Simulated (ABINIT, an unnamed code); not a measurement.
An input for ABINIT 10.8.3.22 (patched build) (LiF (Griceite)):

```
acell 3*1.0 Angstrom
rprim 
  0.000000000000 2.014000000000 2.014000000000
  2.014000000000 0.000000000000 2.014000000000
  2.014000000000 2.014000000000 -0.000000000000
ntypat 2
znucl 3 9
natom 2
typat 1 2
xred 
  0.000000000000 0.000000000000 0.000000000000
  0.500000000000 0.500000000000 0.500000000000
pp_dirpath "pseudos"
pseudos "Li.upf, F.upf"
ecut 36
ngkpt 6 6 6
nshiftk 1
shiftk 0 0 0
kptopt 1
chksymbreak 0
iscf -2
irdden 1
istwfk *1
nband 57
nbdbuf 4
tolwfr 1e-09
nstep 60
prtvol 0
indata_prefix "in"
outdata_prefix "out"
tmpdata_prefix "tmp"
```

```sh
abinit run.abi > log
```

**Question.** How long will it take on 1 MPI rank of Arm Neoverse V1, shared host, and how much memory?

It took 16 s; on shared hardware allow 8 s to 32 s. Peak host memory was 0.07 GiB.

[Paths, hosts, dates, memory and timing lines, banners, echoed tables and standing remarks are left out of the program output.]

[Logs are printed without paths, hosts, clocks, repeated set-up lines and the standing remarks that a program may print on its own settings, such as how far it seeks lower states.]

[Runs of the session that timed out or met a known fault of the program may be left out.]

[Hosts, paths, dates, database ids (printed as entryN), source tags and the programs' standing remarks are cut or masked in the printed files.]

[G0W0 gaps are taken among the corrected bands and points alone; a level outside them can change the order at an edge.]

[Where the unnamed code stands beside ABINIT at settings called matched, ABINIT's density can come from a denser mesh and the files from another edition; pairs whose starting gaps differed by over 0.03 eV were left out, so agreement reads better than it is.]
